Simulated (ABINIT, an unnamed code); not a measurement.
Planning a run of ABINIT 10.8.3.22 (patched build) on KBr (Pm-3m). The input:

```
acell 3*1.0 Angstrom
rprim 
  4.043499000000 0.000000000000 0.000000000000
  0.000000000000 4.043499000000 0.000000000000
  0.000000000000 0.000000000000 4.043499000000
ntypat 2
znucl 19 35
natom 2
typat 1 2
xred 
  0.000000000000 0.000000000000 0.000000000000
  0.500000000000 0.500000000000 0.500000000000
pp_dirpath "pseudos"
pseudos "K.upf, Br.upf"
ecut 32
ngkpt 4 4 4
nshiftk 1
shiftk 0.11 0.21 0.31
kptopt 3
chksymbreak 0
istwfk *1
occopt 1
irdwfk 1
optdriver 99
bs_calctype 1
mbpt_sciss 2.286 eV
bs_loband 6
nband 14
bs_exchange_term 1
bs_coulomb_term 21
bs_coupling 0
bs_algorithm 2
bs_freq_mesh 0 12 0.1 eV
zcut 0.15 eV
ecuteps 3
ecutwfn 16
inclvkb 2
mdf_epsinf 2.9
irdden 1
bs_haydock_niter 300
bs_haydock_tol -0.02 0
indata_prefix "in"
outdata_prefix "out"
tmpdata_prefix "tmp"
```

```sh
abinit run.abi > log
```

Q: Estimate wall time and host memory on 1 MPI rank of Arm Neoverse V1, shared host.

It took 72 s; on shared hardware allow 36 s to 2.4 min. Peak host memory was 0.28 GiB.

The kernel grows as the square of the matrix size, and full diagonalisation as its cube.

[Paths, hosts, dates, memory and timing lines, banners, echoed tables and standing remarks are left out of the program output.]

[Logs are printed without paths, hosts, clocks, repeated set-up lines and the standing remarks that a program may print on its own settings, such as how far it seeks lower states.]

[Runs of the session that timed out or met a known fault of the program may be left out.]

[Hosts, paths, dates, database ids (printed as entryN), source tags and the programs' standing remarks are cut or masked in the printed files.]

[G0W0 gaps are taken among the corrected bands and points alone; a level outside them can change the order at an edge.]

[Where the unnamed code stands beside ABINIT at settings called matched, ABINIT's density can come from a denser mesh and the files from another edition; pairs whose starting gaps differed by over 0.03 eV were left out, so agreement reads better than it is.]
